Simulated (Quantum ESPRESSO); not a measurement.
# SnO2 (Cassiterite): the gap against the share of exact exchange, part 2 of 3

Aim: the gap of SnO2 (Cassiterite) for a series of mixing parameters, and the slope.

Quantum ESPRESSO 7.5; DFT PBE, scalar-relativistic, plane waves, PseudoDojo norm-conserving pseudopotentials, table sr-pbe-0.4.1-standard (the session's first sound run).

So far, gap on the ground-state mesh (eV): step 2 (ground state) 1.27.

### 3. Hybrid run, α = 0.01

A share α of the semilocal exchange (in the screened form, of its short-range part) is replaced by exact exchange; cell, mesh and files are the same in all hybrid runs, which are listed by α.

This step: DFT HSE-type hybrid, scalar-relativistic, plane waves, PseudoDojo norm-conserving pseudopotentials, table sr-pbe-0.4.1-standard (Quantum ESPRESSO 7.5).

The input, scf.in:

```
 &control
    calculation='scf',
    prefix='x',
    outdir='./tmp',
    pseudo_dir='./pseudo',
    tprnfor=.false.,
    tstress=.false.,
 /
 &system
    ibrav=0,
    nat=6,
    ntyp=2,
    ecutwfc=84.0,
    input_dft='hse',
    occupations='fixed',
    nbnd=28,
    nqx1=2,
    nqx2=2,
    nqx3=2,
    ecutfock=126,
    exx_fraction=0.01,
 /
 &electrons
    conv_thr=1.0d-08,
    mixing_beta=0.7,
    electron_maxstep=100,
 /
ATOMIC_SPECIES
 Sn    118.7100  Sn.upf
 O      15.9990  O.upf
CELL_PARAMETERS angstrom
     4.738000000    0.000000000    0.000000000
     0.000000000    4.738000000    0.000000000
     0.000000000    0.000000000    3.186500000
ATOMIC_POSITIONS crystal
 Sn     0.000000000   0.000000000   0.000000000
 Sn     0.500000000   0.500000000   0.500000000
 O      0.307100000   0.307100000   0.000000000
 O      0.192900000   0.807100000   0.500000000
 O      0.692900000   0.692900000   0.000000000
 O      0.807100000   0.192900000   0.500000000
K_POINTS automatic
 4 4 4 0 0 0
```

On the command line:

```sh
$ OMP_NUM_THREADS=1 mpirun -n 4 pw.x -nk 4 -in scf.in > scf.out
```

What it wrote:

```text
[banner, memory and clock lines left out]
Program PWSCF v.7.5

     IMPORTANT: XC functional enforced from input :
     Exchange-correlation= HSE
                           (   1   4  12   4   0   0   0)
     EXX-fraction              =        0.25
     Any further DFT definition will be discarded
     Please, verify this is what you really want

     EXX fraction changed:   0.01
     Message from routine setup :
     BEWARE: nonlinear core correction is not consistent with hybrid XC
     Message from routine setup:
     using ibrav=0 with symmetry is DISCOURAGED, use correct ibrav instead

     EXX: q-point mesh:     2    2    2
     EXX: setup a grid of 64 q-points centered on each k-point
     (k+q)-points:
   0.0000000   0.0000000   0.0000000         1    1
   0.0000000   0.0000000  -0.7434489         3    1
   0.0000000  -0.5000000   0.0000000         7    1
   0.0000000  -0.5000000  -0.7434489         9    1
  -0.5000000   0.0000000   0.0000000         7    5
  -0.5000000   0.0000000   0.7434489         9    5
  -0.5000000  -0.5000000   0.0000000        16    1
  -0.5000000  -0.5000000  -0.7434489        18    1
   0.0000000   0.0000000   0.3717245         2    1
  -0.0000000  -0.0000000  -0.3717245         2   -1
   0.0000000  -0.5000000   0.3717245         8    1
   0.0000000   0.5000000  -0.3717245         8   -1
   0.5000000   0.0000000   0.3717245         8   -5
  -0.5000000   0.0000000  -0.3717245         8    5
  -0.5000000  -0.5000000   0.3717245        17    1
   0.5000000   0.5000000  -0.3717245        17   -1
[...]
0.2500000  -0.5000000   0.3717245        14    1
   0.2500000  -0.5000000  -0.3717245        14   -2
   0.2500000   0.0000000   0.3717245         5   -6
   0.2500000   0.0000000  -0.3717245         5    5
  -0.2500000   0.5000000   0.3717245        14    2
  -0.2500000   0.5000000  -0.3717245        14   -1
  -0.2500000   0.0000000   0.3717245         5   -5
  -0.2500000   0.0000000  -0.3717245         5    6

     G-vector sticks info

     bravais-lattice index     =            0
     lattice parameter (alat)  =       8.9535  a.u.
     unit-cell volume          =     482.7259 (a.u.)^3
     number of atoms/cell      =            6
     number of atomic types    =            2
     number of electrons       =        52.00
     number of Kohn-Sham states=           28
     kinetic-energy cutoff     =      84.0000  Ry
     charge density cutoff     =     336.0000  Ry
     cutoff for Fock operator  =     126.0000  Ry
     scf convergence threshold =      1.0E-08
     mixing beta               =       0.7000
     number of iterations used =            8  plain     mixing
     Exchange-correlation= HSE
                           (   1   4  12   4   0   0   0)
     EXX-fraction              =        0.01

     celldm(1)=   8.953522  celldm(2)=   0.000000  celldm(3)=   0.000000
     celldm(4)=   0.000000  celldm(5)=   0.000000  celldm(6)=   0.000000

     crystal axes: (cart. coord. in units of alat)
               a(1) = (   1.000000   0.000000   0.000000 )
               a(2) = (   0.000000   1.000000   0.000000 )
               a(3) = (   0.000000   0.000000   0.672541 )

     reciprocal axes: (cart. coord. in units 2 pi/alat)
               b(1) = (  1.000000  0.000000  0.000000 )
               b(2) = (  0.000000  1.000000  0.000000 )
               b(3) = (  0.000000  0.000000  1.486898 )

     PseudoPot. # 1 for Sn read from file:
     ./pseudo/Sn.upf
     Pseudo is Norm-conserving + core correction, Zval = 14.0
     Using radial grid of 1628 points,  6 beta functions with:
                l(1) =   0
                l(2) =   0
                l(3) =   1
                l(4) =   1
                l(5) =   2
                l(6) =   2

     PseudoPot. # 2 for O  read from file:
     ./pseudo/O.upf
     Pseudo is Norm-conserving + core correction, Zval =  6.0
     Using radial grid of  936 points,  5 beta functions with:
                l(1) =   0
                l(2) =   0
                l(3) =   1
                l(4) =   1
                l(5) =   2

     atomic species   valence    mass     pseudopotential
     Sn               14.00   118.71000     Sn( 1.00)
     O                 6.00    15.99900     O ( 1.00)

     16 Sym. Ops., with inversion, found ( 8 have fractional translation)

   Cartesian axes

     site n.     atom                  positions (alat units)
         1        Sn     tau(   1) = (   0.0000000   0.0000000   0.0000000  )
         2        Sn     tau(   2) = (   0.5000000   0.5000000   0.3362706  )
         3        O      tau(   3) = (   0.3071000   0.3071000   0.0000000  )
         4        O      tau(   4) = (   0.1929000   0.8071000   0.3362706  )
         5        O      tau(   5) = (   0.6929000   0.6929000   0.0000000  )
         6        O      tau(   6) = (   0.8071000   0.1929000   0.3362706  )

     number of k points=    18
                       cart. coord. in units 2pi/alat
        k(    1) = (   0.0000000   0.0000000   0.0000000), wk =   0.0312500
        k(    2) = (   0.0000000   0.0000000   0.3717245), wk =   0.0625000
        k(    3) = (   0.0000000   0.0000000  -0.7434489), wk =   0.0312500
        k(    4) = (   0.0000000   0.2500000   0.0000000), wk =   0.1250000
        k(    5) = (   0.0000000   0.2500000   0.3717245), wk =   0.2500000
        k(    6) = (   0.0000000   0.2500000  -0.7434489), wk =   0.1250000
        k(    7) = (   0.0000000  -0.5000000   0.0000000), wk =   0.0625000
        k(    8) = (   0.0000000  -0.5000000   0.3717245), wk =   0.1250000
        k(    9) = (   0.0000000  -0.5000000  -0.7434489), wk =   0.0625000
        k(   10) = (   0.2500000   0.2500000   0.0000000), wk =   0.1250000
        k(   11) = (   0.2500000   0.2500000   0.3717245), wk =   0.2500000
        k(   12) = (   0.2500000   0.2500000  -0.7434489), wk =   0.1250000
        k(   13) = (   0.2500000  -0.5000000   0.0000000), wk =   0.1250000
        k(   14) = (   0.2500000  -0.5000000   0.3717245), wk =   0.2500000
        k(   15) = (   0.2500000  -0.5000000  -0.7434489), wk =   0.1250000
        k(   16) = (  -0.5000000  -0.5000000   0.0000000), wk =   0.0312500
        k(   17) = (  -0.5000000  -0.5000000   0.3717245), wk =   0.0625000
        k(   18) = (  -0.5000000  -0.5000000  -0.7434489), wk =   0.0312500

     Dense  grid:    50163 G-vectors     FFT dimensions: (  54,  54,  36)

     EXX: ACE will be initialized later

     Initial potential from superposition of free atoms

     starting charge      51.9969, renormalised to      52.0000
     Starting wfcs are   34 randomized atomic wfcs

     per-process dynamical memory:    50.4 Mb

[...]
9.0260   9.0260  14.4011  14.4011

          k = 0.2500-0.5000 0.3717 (  6274 PWs)   bands (ev):

[...]
9.0646   9.0646  15.1177  15.1177

          k = 0.2500-0.5000-0.7434 (  6288 PWs)   bands (ev):

[...]
8.8318   8.8318  15.2992  15.2992

          k =-0.5000-0.5000 0.0000 (  6268 PWs)   bands (ev):

[...]
8.8911   8.8911  14.5942  14.5942

          k =-0.5000-0.5000 0.3717 (  6280 PWs)   bands (ev):

[...]
k =-0.5000-0.5000-0.7434 (  6312 PWs)   bands (ev):

[...]
highest occupied, lowest unoccupied level (ev):     9.7882   11.0530

!    total energy              =    -447.57789893 Ry
     estimated scf accuracy    <          6.2E-10 Ry

     convergence has been achieved in  11 iterations

     Using ACE for calculation of exact exchange

     EXX grid:    11509 G-vectors     FFT dimensions: (  32,  32,  24)
     ACE projected onto    28 (nbndproj) and applied to    28 (nbnd) bands

     EXX: now go back to refine exchange calculation

     per-process dynamical memory:   776.5 Mb

     Self-consistent Calculation

     iteration #  1     ecut=    84.00 Ry     beta= 0.70
     Davidson diagonalization with overlap
     ethr =  2.69E-11,  avg # of iterations =  8.7

     total energy              =    -446.96902831 Ry
     estimated scf accuracy    <       0.00006273 Ry

     iteration #  2     ecut=    84.00 Ry     beta= 0.70
     Davidson diagonalization with overlap
     ethr =  1.21E-07,  avg # of iterations =  2.0

     total energy              =    -446.96904494 Ry
     estimated scf accuracy    <       0.00000328 Ry

     iteration #  3     ecut=    84.00 Ry     beta= 0.70
     Davidson diagonalization with overlap
     ethr =  6.31E-09,  avg # of iterations =  2.0

     total energy              =    -446.96904570 Ry
     estimated scf accuracy    <       0.00000039 Ry

     iteration #  4     ecut=    84.00 Ry     beta= 0.70
     Davidson diagonalization with overlap
     ethr =  7.45E-10,  avg # of iterations =  2.0

     End of self-consistent calculation

          k = 0.0000 0.0000 0.0000 (  6273 PWs)   bands (ev):

[...]
k = 0.0000 0.0000 0.3717 (  6286 PWs)   bands (ev):

[...]
k = 0.0000 0.0000-0.7434 (  6274 PWs)   bands (ev):

[...]
k = 0.0000 0.2500 0.0000 (  6268 PWs)   bands (ev):

[...]
k = 0.0000 0.2500 0.3717 (  6281 PWs)   bands (ev):

[...]
k = 0.0000 0.2500-0.7434 (  6268 PWs)   bands (ev):

[...]
k = 0.0000-0.5000 0.0000 (  6250 PWs)   bands (ev):

[...]
k = 0.0000-0.5000 0.3717 (  6264 PWs)   bands (ev):

[...]
k = 0.0000-0.5000-0.7434 (  6268 PWs)   bands (ev):

[...]
k = 0.2500 0.2500 0.0000 (  6278 PWs)   bands (ev):

[...]
k = 0.2500 0.2500 0.3717 (  6275 PWs)   bands (ev):

[...]
k = 0.2500 0.2500-0.7434 (  6272 PWs)   bands (ev):

[...]
k = 0.2500-0.5000 0.0000 (  6280 PWs)   bands (ev):

[...]
k = 0.2500-0.5000 0.3717 (  6274 PWs)   bands (ev):

[...]
k = 0.2500-0.5000-0.7434 (  6288 PWs)   bands (ev):

[...]
k =-0.5000-0.5000 0.0000 (  6268 PWs)   bands (ev):

[...]
k =-0.5000-0.5000 0.3717 (  6280 PWs)   bands (ev):

[...]
k =-0.5000-0.5000-0.7434 (  6312 PWs)   bands (ev):

[...]
highest occupied, lowest unoccupied level (ev):     9.7368   11.0621

!    total energy              =    -446.96904578 Ry
     estimated scf accuracy    <          9.7E-09 Ry

     convergence has been achieved in   4 iterations

     Using ACE for calculation of exact exchange
     ACE projected onto    28 (nbndproj) and applied to    28 (nbnd) bands

     total energy              =    -446.96904598 Ry
     Harris-Foulkes estimate   =    -446.96904598 Ry
     est. exchange err (dexx)  =       0.00000020 Ry
     - averaged Fock potential =       0.90408153 Ry
     + Fock energy (ACE)       =      -0.45201846 Ry

     EXX: now go back to refine exchange calculation

     per-process dynamical memory:   769.1 Mb

     Self-consistent Calculation

     iteration #  1     ecut=    84.00 Ry     beta= 0.70
     Davidson diagonalization with overlap
     ethr =  7.45E-10,  avg # of iterations =  2.0

     Threshold (ethr) on eigenvalues was too large:
     Diagonalizing with lowered threshold

     Davidson diagonalization with overlap
     ethr =  7.03E-12,  avg # of iterations =  2.1

     End of self-consistent calculation

          k = 0.0000 0.0000 0.0000 (  6273 PWs)   bands (ev):

[...]
k = 0.0000 0.0000 0.3717 (  6286 PWs)   bands (ev):

[...]
k = 0.0000 0.0000-0.7434 (  6274 PWs)   bands (ev):

[...]
k = 0.0000 0.2500 0.0000 (  6268 PWs)   bands (ev):

[...]
k = 0.0000 0.2500 0.3717 (  6281 PWs)   bands (ev):

[...]
k = 0.0000 0.2500-0.7434 (  6268 PWs)   bands (ev):

[...]
k = 0.0000-0.5000 0.0000 (  6250 PWs)   bands (ev):

[...]
k = 0.0000-0.5000 0.3717 (  6264 PWs)   bands (ev):

[...]
k = 0.0000-0.5000-0.7434 (  6268 PWs)   bands (ev):

[...]
k = 0.2500 0.2500 0.0000 (  6278 PWs)   bands (ev):

[...]
k = 0.2500 0.2500 0.3717 (  6275 PWs)   bands (ev):

[...]
8.9014   9.2319  14.3858  16.0093

          k = 0.2500 0.2500-0.7434 (  6272 PWs)   bands (ev):

[...]
8.7057   8.7489  15.4797  16.0248

          k = 0.2500-0.5000 0.0000 (  6280 PWs)   bands (ev):

[...]
8.9747   8.9747  14.4201  14.4201

          k = 0.2500-0.5000 0.3717 (  6274 PWs)   bands (ev):

[...]
9.0130   9.0130  15.1383  15.1383

          k = 0.2500-0.5000-0.7434 (  6288 PWs)   bands (ev):

[...]
8.7779   8.7779  15.3169  15.3169

          k =-0.5000-0.5000 0.0000 (  6268 PWs)   bands (ev):

[...]
-10.1141 -10.1141  -7.4941  -7.4941  -7.3977  -7.3977   4.2510   4.2510
     5.8377   5.8377   6.7017   6.7017   7.8051   7.8051   8.4205   8.4205
     8.8371   8.8371  14.6159  14.6159

          k =-0.5000-0.5000 0.3717 (  6280 PWs)   bands (ev):

   -10.9081 -10.9081 -10.8281 -10.8281 -10.2531 -10.2531 -10.1786 -10.1786
   -10.1521 -10.1521  -7.3679  -7.3679  -6.6672  -6.6672   2.8544   2.8544
     5.8953   5.8953   6.5178   6.5178   7.0869   7.0869   8.8752   8.8752
     8.8871   8.8871  14.9552  14.9552

          k =-0.5000-0.5000-0.7434 (  6312 PWs)   bands (ev):

   -11.1815 -11.1815 -10.6717 -10.6717 -10.2310 -10.2310 -10.1426 -10.1426
   -10.1107 -10.1107  -7.3312  -7.3312  -5.9199  -5.9199   1.7181   1.7181
     4.7029   4.7029   7.2028   7.2028   7.3023   7.3023   8.7761   8.7761
     8.9155   8.9155  14.7167  14.7167

     highest occupied, lowest unoccupied level (ev):     9.7366   11.0623

!    total energy              =    -446.96904598 Ry
     estimated scf accuracy    <          4.5E-09 Ry

     convergence has been achieved in   1 iterations

     Using ACE for calculation of exact exchange
     ACE projected onto    28 (nbndproj) and applied to    28 (nbnd) bands

!!   total energy              =    -446.96904598 Ry
     Harris-Foulkes estimate   =    -446.96904598 Ry
     est. exchange err (dexx)  =          2.6E-11 Ry
     - averaged Fock potential =       0.90403758 Ry
     + Fock energy (ACE)       =      -0.45201912 Ry

     EXX self-consistency reached

     XML data file, charge density, pseudopotentials, collected wavefunctions
```

Wall time 40 s (4 MPI ranks of Intel Xeon 6975P-C (Granite Rapids), shared host); peak memory 0.79 GiB; 2.6 min of CPU time.

Numbers from this step:

* free energy: -6081.3237 eV
* energy per atom: -1013.5539 eV
* gap on the mesh of this run: 1.326 eV

At α = 0.01 the gap is 1.326 eV.

### 4. Hybrid run, α = 0.05

Against step 3, at the same geometry, the exact exchange changes.

scf.in: that of step 3 with these lines changed.

```diff
@@ -20,3 +20,3 @@
     ecutfock=126,
-    exx_fraction=0.01,
+    exx_fraction=0.05,
  /
```

What it wrote:

```text
[banner, memory and clock lines left out]
Program PWSCF v.7.5

     IMPORTANT: XC functional enforced from input :
     Exchange-correlation= HSE
                           (   1   4  12   4   0   0   0)
     EXX-fraction              =        0.25
     Any further DFT definition will be discarded
     Please, verify this is what you really want

     EXX fraction changed:   0.05
     Message from routine setup :
     BEWARE: nonlinear core correction is not consistent with hybrid XC
[...]
estimated scf accuracy    <          5.0E-09 Ry

     convergence has been achieved in   1 iterations

     Using ACE for calculation of exact exchange
     ACE projected onto    28 (nbndproj) and applied to    28 (nbnd) bands

!!   total energy              =    -444.53501675 Ry
     Harris-Foulkes estimate   =    -444.53501675 Ry
     est. exchange err (dexx)  =          1.6E-10 Ry
     - averaged Fock potential =       4.51839138 Ry
     + Fock energy (ACE)       =      -2.25919788 Ry

     EXX self-consistency reached

     XML data file, charge density, pseudopotentials, collected wavefunctions
```

Run time: 54 s. Hardware: 4 MPI ranks; peak memory 0.79 GiB.

At α = 0.05 the gap is 1.572 eV, +246 meV from α = 0.01.

### 5. Hybrid run, α = 0.1

The geometry of step 4 again, with the exact exchange changed.

scf.in: that of step 4 with these lines changed.

```diff
@@ -20,3 +20,3 @@
     ecutfock=126,
-    exx_fraction=0.05,
+    exx_fraction=0.1,
  /
```

What it wrote:

```text
[banner, memory and clock lines left out]
Program PWSCF v.7.5

     IMPORTANT: XC functional enforced from input :
     Exchange-correlation= HSE
                           (   1   4  12   4   0   0   0)
     EXX-fraction              =        0.25
     Any further DFT definition will be discarded
     Please, verify this is what you really want

     EXX fraction changed:   0.10
     Message from routine setup :
     BEWARE: nonlinear core correction is not consistent with hybrid XC
[...]
estimated scf accuracy    <          6.5E-09 Ry

     convergence has been achieved in   1 iterations

     Using ACE for calculation of exact exchange
     ACE projected onto    28 (nbndproj) and applied to    28 (nbnd) bands

!!   total energy              =    -441.49557862 Ry
     Harris-Foulkes estimate   =    -441.49557862 Ry
     est. exchange err (dexx)  =          2.9E-09 Ry
     - averaged Fock potential =       9.03215570 Ry
     + Fock energy (ACE)       =      -4.51608491 Ry

     EXX self-consistency reached

     XML data file, charge density, pseudopotentials, collected wavefunctions
```

Wall time 52 s (4 MPI ranks); peak memory 0.79 GiB; 3.5 min of CPU time.

At α = 0.1 the gap is 1.886 eV, +314 meV from α = 0.05.

### 6. Hybrid run, α = 0.15

Against step 5, at the same geometry, the exact exchange changes.

scf.in: that of step 5 with these lines changed.

```diff
@@ -20,3 +20,3 @@
     ecutfock=126,
-    exx_fraction=0.1,
+    exx_fraction=0.15,
  /
```

What it wrote:

```text
[banner, memory and clock lines left out]
Program PWSCF v.7.5

     IMPORTANT: XC functional enforced from input :
     Exchange-correlation= HSE
                           (   1   4  12   4   0   0   0)
     EXX-fraction              =        0.25
     Any further DFT definition will be discarded
     Please, verify this is what you really want

     EXX fraction changed:   0.15
     Message from routine setup :
     BEWARE: nonlinear core correction is not consistent with hybrid XC
[...]
estimated scf accuracy    <          6.2E-09 Ry

     convergence has been achieved in   1 iterations

     Using ACE for calculation of exact exchange
     ACE projected onto    28 (nbndproj) and applied to    28 (nbnd) bands

!!   total energy              =    -438.45956502 Ry
     Harris-Foulkes estimate   =    -438.45956502 Ry
     est. exchange err (dexx)  =          1.0E-09 Ry
     - averaged Fock potential =      13.54112237 Ry
     + Fock energy (ACE)       =      -6.77057633 Ry

     EXX self-consistency reached

     XML data file, charge density, pseudopotentials, collected wavefunctions
```

Elapsed: 64 s, on 4 MPI ranks; peak memory 0.79 GiB; 4.3 min of CPU time.

At α = 0.15 the gap is 2.206 eV, +320 meV from α = 0.1.

### 7. Hybrid run, α = 0.2

The geometry of step 6 again, with the exact exchange changed.

scf.in: that of step 6 with these lines changed.

```diff
@@ -20,3 +20,3 @@
     ecutfock=126,
-    exx_fraction=0.15,
+    exx_fraction=0.2,
  /
```

What it wrote:

```text
[banner, memory and clock lines left out]
Program PWSCF v.7.5

     IMPORTANT: XC functional enforced from input :
     Exchange-correlation= HSE
                           (   1   4  12   4   0   0   0)
     EXX-fraction              =        0.25
     Any further DFT definition will be discarded
     Please, verify this is what you really want

     EXX fraction changed:   0.20
     Message from routine setup :
     BEWARE: nonlinear core correction is not consistent with hybrid XC
[...]
estimated scf accuracy    <          4.1E-09 Ry

     convergence has been achieved in   1 iterations

     Using ACE for calculation of exact exchange
     ACE projected onto    28 (nbndproj) and applied to    28 (nbnd) bands

!!   total energy              =    -435.42695799 Ry
     Harris-Foulkes estimate   =    -435.42695799 Ry
     est. exchange err (dexx)  =          6.3E-09 Ry
     - averaged Fock potential =      18.04506316 Ry
     + Fock energy (ACE)       =      -9.02252866 Ry

     EXX self-consistency reached

     XML data file, charge density, pseudopotentials, collected wavefunctions
```

The job ended after 65 s (4 MPI ranks; peak memory 0.79 GiB).

At α = 0.2 the gap is 2.532 eV, +326 meV from α = 0.15.

[end of part 2 of 3]

[Launcher and loader lines and one remark on files are left out of these logs.]

[Logs are printed without paths, hosts, clocks, repeated set-up lines and the standing remarks that a program may print on its own settings, such as how far it seeks lower states.]

[Hosts, paths, dates, database ids (printed as entryN), source tags and the programs' standing remarks are cut or masked in the printed files.]
